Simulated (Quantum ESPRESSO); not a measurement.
**LiH (Fm-3m): a volume series of phonon spectra**

Wanted: mode Grüneisen parameters of LiH and a free-energy fit over volumes.

Measurements to reproduce:
- heat capacity C_P per formula unit 28.1 J/mol/K and bulk modulus 33.7 GPa near room temperature (given in “High-Throughput Prediction of Finite-Temperature Properties using the Quasi-Harmonic Approximation”, 2016, arXiv:1603.06924)

Method: DFT PBE, scalar-relativistic, plane waves, GBRV ultrasoft pseudopotentials, in Quantum ESPRESSO 7.5.

The database entry behind the starting cell differs from later determinations by our own check (the deuteride, about 0.2 % short), so it need not match the best structure at ambient conditions.

### 1. The structure

The structure is cubic, space group Fm-3m (No. 225). Conventional cell: a = 4.074 Å, b = 4.074 Å, c = 4.074 Å, α = 90.00°, β = 90.00°, γ = 90.00°. Nearest to Li lie 6 H at 2.04 Å. Nearest to H lie 6 Li at 2.04 Å. Farther neighbours are not listed.

### 2. Probe on a coarse mesh

A cheap single point shows whether the cell is a metal or an insulator and how far it is from rest; that sets the k-mesh and the occupations of what follows.

probe.in reads:

```
 &control
    calculation='scf',
    prefix='x',
    outdir='./tmp',
    pseudo_dir='./pseudo',
    tprnfor=.true.,
    tstress=.true.,
    verbosity='high',
 /
 &system
    ibrav=0,
    nat=2,
    ntyp=2,
    ecutwfc=45.0,
    ecutrho=270.0,
    occupations='smearing',
    smearing='gaussian',
    degauss=0.01,
 /
 &electrons
    conv_thr=1.0d-07,
    mixing_beta=0.7,
    electron_maxstep=100,
 /
ATOMIC_SPECIES
 Li      6.9400  Li.upf
 H       1.0080  H.upf
CELL_PARAMETERS angstrom
     0.000000000    2.036750000    2.036750000
     2.036750000    0.000000000    2.036750000
     2.036750000    2.036750000    0.000000000
ATOMIC_POSITIONS crystal
 Li     0.000000000   0.000000000   0.000000000
 H      0.500000000   0.500000000   0.500000000
K_POINTS automatic
 8 8 8 0 0 0
```

Started as:

```bash
$ OMP_NUM_THREADS=1 mpirun -n 4 pw.x -nk 4 -in probe.in > probe.out
```

What it wrote:

```text
Program PWSCF v.7.5

     This program is part of the open-source Quantum ESPRESSO suite
     for quantum simulation of materials; please cite
         "P. Giannozzi et al., J. Phys.:Condens. Matter 21 395502 (2009);
         "P. Giannozzi et al., J. Phys.:Condens. Matter 29 465901 (2017);
         "P. Giannozzi et al., J. Chem. Phys. 152 154105 (2020);
     in publications or presentations arising from this work. More details at

     Message from routine setup:
     using ibrav=0 with symmetry is DISCOURAGED, use correct ibrav instead

     G-vector sticks info
     --------------------
     sticks:   dense  smooth     PW     G-vecs:    dense   smooth      PW
     Sum         559     367    121                 8609     4645     893

     Using Slab Decomposition

     bravais-lattice index     =            0
     lattice parameter (alat)  =       5.4432  a.u.
     unit-cell volume          =     114.0354 (a.u.)^3
     number of atoms/cell      =            2
     number of atomic types    =            2
     number of electrons       =         4.00
     number of Kohn-Sham states=            6
     kinetic-energy cutoff     =      45.0000  Ry
     charge density cutoff     =     270.0000  Ry
     scf convergence threshold =      1.0E-07
     mixing beta               =       0.7000
     number of iterations used =            8  plain     mixing
     Exchange-correlation=  SLA  PW   PBX  PBC
                           (   1   4   3   4   0   0   0)

     celldm(1)=   5.443166  celldm(2)=   0.000000  celldm(3)=   0.000000
     celldm(4)=   0.000000  celldm(5)=   0.000000  celldm(6)=   0.000000

     crystal axes: (cart. coord. in units of alat)
               a(1) = (   0.000000   0.707107   0.707107 )
               a(2) = (   0.707107   0.000000   0.707107 )
               a(3) = (   0.707107   0.707107   0.000000 )

     reciprocal axes: (cart. coord. in units 2 pi/alat)
               b(1) = ( -0.707107  0.707107  0.707107 )
               b(2) = (  0.707107 -0.707107  0.707107 )
               b(3) = (  0.707107  0.707107 -0.707107 )

     PseudoPot. # 1 for Li read from file:
     ./pseudo/Li.upf
     Pseudo is Ultrasoft, Zval =  3.0
     Using radial grid of  751 points,  5 beta functions with:
                l(1) =   0
                l(2) =   0
                l(3) =   0
                l(4) =   1
                l(5) =   1
     Q(r) pseudized with 10 coefficients,  rinner =    1.150   1.150   1.150

     PseudoPot. # 2 for H  read from file:
     ./pseudo/H.upf
     Pseudo is Ultrasoft, Zval =  1.0
     Using radial grid of  615 points,  2 beta functions with:
                l(1) =   0
                l(2) =   0
     Q(r) pseudized with  8 coefficients,  rinner =    0.700

     atomic species   valence    mass     pseudopotential
     Li                3.00     6.94000     Li( 1.00)
     H                 1.00     1.00800     H ( 1.00)

     48 Sym. Ops., with inversion, found

                                    s                        frac. trans.

      isym =  1     identity

 cryst.   s( 1) = (     1          0          0      )
                  (     0          1          0      )
                  (     0          0          1      )

 cart.    s( 1) = (  1.0000000 -0.0000000  0.0000000 )
                  ( -0.0000000  1.0000000  0.0000000 )
                  ( -0.0000000  0.0000000  1.0000000 )

      isym =  2     180 deg rotation - cart. axis [0,0,1]

 cryst.   s( 2) = (     0          1         -1      )
                  (     1          0         -1      )
                  (     0          0         -1      )

 cart.    s( 2) = ( -1.0000000  0.0000000  0.0000000 )
                  (  0.0000000 -1.0000000  0.0000000 )
                  (  0.0000000 -0.0000000  1.0000000 )

      isym =  3     180 deg rotation - cart. axis [0,1,0]

 cryst.   s( 3) = (     0         -1          1      )
                  (     0         -1          0      )
                  (     1         -1          0      )

 cart.    s( 3) = ( -1.0000000 -0.0000000 -0.0000000 )
                  (  0.0000000  1.0000000 -0.0000000 )
                  (  0.0000000  0.0000000 -1.0000000 )

      isym =  4     180 deg rotation - cart. axis [1,0,0]

 cryst.   s( 4) = (    -1          0          0      )
                  (    -1          0          1      )
                  (    -1          1          0      )

 cart.    s( 4) = (  1.0000000  0.0000000 -0.0000000 )
                  ( -0.0000000 -1.0000000 -0.0000000 )
                  ( -0.0000000 -0.0000000 -1.0000000 )

      isym =  5     180 deg rotation - cart. axis [1,1,0]

 cryst.   s( 5) = (    -1          0          1      )
[...]
cart.    s( 5) = ( -0.0000000  1.0000000 -0.0000000 )
[...]
isym =  6     180 deg rotation - cart. axis [1,-1,0]

 cryst.   s( 6) = (     0         -1          0      )
[...]
cart.    s( 6) = (  0.0000000 -1.0000000 -0.0000000 )
[...]
isym =  7      90 deg rotation - cart. axis [0,0,-1]

 cryst.   s( 7) = (     0          1          0      )
[...]
cart.    s( 7) = (  0.0000000  1.0000000  0.0000000 )
[...]
isym =  8      90 deg rotation - cart. axis [0,0,1]

 cryst.   s( 8) = (     1          0         -1      )
[...]
cart.    s( 8) = ( -0.0000000 -1.0000000  0.0000000 )
[...]
isym =  9     180 deg rotation - cart. axis [1,0,1]

 cryst.   s( 9) = (    -1          1          0      )
[...]
cart.    s( 9) = (  0.0000000  0.0000000  1.0000000 )
[...]
isym = 10     180 deg rotation - cart. axis [-1,0,1]

 cryst.   s(10) = (     0          0         -1      )
[...]
cart.    s(10) = ( -0.0000000  0.0000000 -1.0000000 )
[...]
isym = 11      90 deg rotation - cart. axis [0,1,0]

 cryst.   s(11) = (     0          0          1      )
[...]
cart.    s(11) = ( -0.0000000 -0.0000000  1.0000000 )
[...]
isym = 12      90 deg rotation - cart. axis [0,-1,0]

 cryst.   s(12) = (     1         -1          0      )
[...]
cart.    s(12) = (  0.0000000 -0.0000000 -1.0000000 )
[...]
isym = 13     180 deg rotation - cart. axis [0,1,1]

 cryst.   s(13) = (     1          0          0      )
[...]
cart.    s(13) = ( -1.0000000  0.0000000 -0.0000000 )
[...]
isym = 14     180 deg rotation - cart. axis [0,1,-1]

[...]
occupation numbers
     1.0000   1.0000   0.0000   0.0000   0.0000   0.0000

          k = 0.2652 0.0884-0.0884 (   576 PWs)   bands (ev):

   -43.8993  -3.8730  11.1356  13.9169  14.5477  17.9077

     occupation numbers
     1.0000   1.0000   0.0000   0.0000   0.0000   0.0000

          k = 0.3536 0.1768-0.1768 (   588 PWs)   bands (ev):

   -43.8858  -2.8275   7.5785  12.5019  14.1770  16.8249

     occupation numbers
     1.0000   1.0000   0.0000   0.0000   0.0000   0.0000

          k =-0.2652-0.4419 0.4419 (   580 PWs)   bands (ev):

[...]
occupation numbers
[...]
k =-0.1768-0.3536 0.3536 (   581 PWs)   bands (ev):

[...]
occupation numbers
[...]
k =-0.0884-0.2652 0.2652 (   582 PWs)   bands (ev):

[...]
occupation numbers
[...]
k = 0.0000-0.1768 0.1768 (   576 PWs)   bands (ev):

[...]
occupation numbers
[...]
k = 0.3536 0.0000 0.0000 (   576 PWs)   bands (ev):

[...]
occupation numbers
[...]
k = 0.4419 0.0884-0.0884 (   581 PWs)   bands (ev):

[...]
occupation numbers
[...]
k =-0.1768-0.5303 0.5303 (   579 PWs)   bands (ev):

[...]
occupation numbers
[...]
k =-0.0884-0.4419 0.4419 (   581 PWs)   bands (ev):

[...]
occupation numbers
[...]
k = 0.0000-0.3536 0.3536 (   590 PWs)   bands (ev):

[...]
k = 0.5303-0.0000 0.0000 (   576 PWs)   bands (ev):

[...]
k =-0.0884-0.6187 0.6187 (   586 PWs)   bands (ev):

[...]
k = 0.0000-0.5303 0.5303 (   588 PWs)   bands (ev):

[...]
k =-0.7071 0.0000 0.0000 (   588 PWs)   bands (ev):

[...]
k = 0.3536 0.1768 0.0000 (   584 PWs)   bands (ev):

[...]
occupation numbers
[...]
k =-0.2652-0.4419 0.6187 (   579 PWs)   bands (ev):

[...]
occupation numbers
[...]
k =-0.1768-0.3536 0.5303 (   578 PWs)   bands (ev):

[...]
occupation numbers
[...]
k =-0.1768-0.5303 0.7071 (   577 PWs)   bands (ev):

[...]
occupation numbers
[...]
k =-0.0884-0.4419 0.6187 (   581 PWs)   bands (ev):

[...]
occupation numbers
[...]
k = 0.0000-0.3536 0.5303 (   578 PWs)   bands (ev):

[...]
occupation numbers
     1.0000   1.0000   0.0000   0.0000   0.0000   0.0000

          k =-0.7071 0.1768-0.0000 (   582 PWs)   bands (ev):

   -43.8673   0.2801   3.9588   8.3156  11.3729  17.2100

     occupation numbers
     1.0000   1.0000   0.0000   0.0000   0.0000   0.0000

          k =-0.7071 0.3536 0.0000 (   604 PWs)   bands (ev):

   -43.8672   0.1798   5.6167   5.6167  11.7835  17.5000

     occupation numbers
     1.0000   1.0000   0.0000   0.0000   0.0000   0.0000

     the Fermi energy is     1.6025 ev

!    total energy              =     -15.69944834 Ry
     estimated scf accuracy    <       0.00000005 Ry
     smearing contrib. (-TS)   =      -0.00000000 Ry
     internal energy E=F+TS    =     -15.69944834 Ry

     The total energy is F=E-TS. E is the sum of the following terms:
     one-electron contribution =      -8.11045930 Ry
     hartree contribution      =       3.36136539 Ry
     xc contribution           =      -4.14490062 Ry
     ewald contribution        =      -6.80545381 Ry

     convergence has been achieved in   5 iterations

     Forces acting on atoms (cartesian axes, Ry/au):

     atom    1 type  1   force =     0.00000000   -0.00000000   -0.00000000
     atom    2 type  2   force =     0.00000000   -0.00000000    0.00000000
     The non-local contrib.  to forces
     atom    1 type  1   force =    -0.00000000   -0.00000000    0.00000000
     atom    2 type  2   force =    -0.00000000    0.00000000   -0.00000000
     The ionic contribution  to forces
     atom    1 type  1   force =     0.00000000    0.00000000    0.00000000
     atom    2 type  2   force =     0.00000000   -0.00000000    0.00000000
     The local contribution  to forces
     atom    1 type  1   force =    -0.00000000   -0.00000000   -0.00000000
     atom    2 type  2   force =    -0.00000000   -0.00000000   -0.00000000
     The core correction contribution to forces
     atom    1 type  1   force =     0.00000000    0.00000000    0.00000000
     atom    2 type  2   force =     0.00000000    0.00000000    0.00000000
     The Hubbard contrib.    to forces
     atom    1 type  1   force =     0.00000000    0.00000000    0.00000000
     atom    2 type  2   force =     0.00000000    0.00000000    0.00000000
     The SCF correction term to forces
     atom    1 type  1   force =    -0.00000000   -0.00000000   -0.00000000
     atom    2 type  2   force =    -0.00000000   -0.00000000    0.00000000

     Total force =     0.000000     Total SCF correction =     0.000000

     Computing stress (Cartesian axis) and pressure

          total   stress  (Ry/bohr**3)                   (kbar)     P=      -15.73
  -0.00010694   0.00000000  -0.00000000          -15.73        0.00       -0.00
   0.00000000  -0.00010694  -0.00000000            0.00      -15.73       -0.00
  -0.00000000  -0.00000000  -0.00010694           -0.00       -0.00      -15.73

     kinetic stress (kbar)   3603.01     -0.00      0.00
                                0.00   3603.01      0.00
                                0.00      0.00   3603.01

     local   stress (kbar)    835.99      0.00      0.00
                                0.00    835.99      0.00
                                0.00      0.00    835.99

     nonloc. stress (kbar)  -1269.81      0.00      0.00
                                0.00  -1269.81      0.00
                                0.00      0.00  -1269.81

     hartree stress (kbar)   1445.38     -0.00     -0.00
                               -0.00   1445.38      0.00
                               -0.00      0.00   1445.38

     exc-cor stress (kbar)  -1703.97      0.00     -0.00
                                0.00  -1703.97     -0.00
                               -0.00     -0.00  -1703.97

     corecor stress (kbar)      0.00      0.00      0.00
                                0.00      0.00      0.00
                                0.00      0.00      0.00

     ewald   stress (kbar)  -2926.33      0.00      0.00
                                0.00  -2926.33      0.00
                                0.00      0.00  -2926.33

     hubbard stress (kbar)      0.00      0.00      0.00
                                0.00      0.00      0.00
                                0.00      0.00      0.00

     DFT-D   stress (kbar)      0.00      0.00      0.00
[...]
XDM     stress (kbar)      0.00      0.00      0.00
[...]
dft-nl  stress (kbar)      0.00      0.00      0.00
                                0.00      0.00      0.00
                                0.00      0.00      0.00

     TS-vdW  stress (kbar)      0.00      0.00      0.00
                                0.00      0.00      0.00
                                0.00      0.00      0.00

     MDB     stress (kbar)      0.00      0.00      0.00
                                0.00      0.00      0.00
                                0.00      0.00      0.00

     3D-RISM stress (kbar)      0.00      0.00      0.00
                                0.00      0.00      0.00
                                0.00      0.00      0.00

     Writing all to output data dir ./tmp/x.save/ :
     XML data file, charge density, pseudopotentials, collected wavefunctions

   JOB DONE.
```

Run time: 0.99 s. Hardware: 4 MPI ranks of Arm Neoverse V2, shared host; 3.7 s of CPU time.

Numbers from this step:

```yaml
volume_per_atom: 8.449 Å³
pressure: -1.573 GPa
gap_on_the_k_mesh: 3.018 eV
```

The start is under -1.6 GPa at this level and looks like an insulator or semiconductor on this mesh.

[end of part 1 of 8]

[Logs are printed without paths, hosts, clocks, repeated set-up lines and the standing remarks that a program may print on its own settings, such as how far it seeks lower states.]

[Hosts, paths, dates, database ids (printed as entryN), source tags and the programs' standing remarks are cut or masked in the printed files.]

[A step with changed settings may run another functional than the one named; its input shows which.]

[Pressures of single members of a volume series are the stress at the run's cutoff; with an incomplete basis they can lie off −dE/dV of the same runs, and they are not shown converged.]
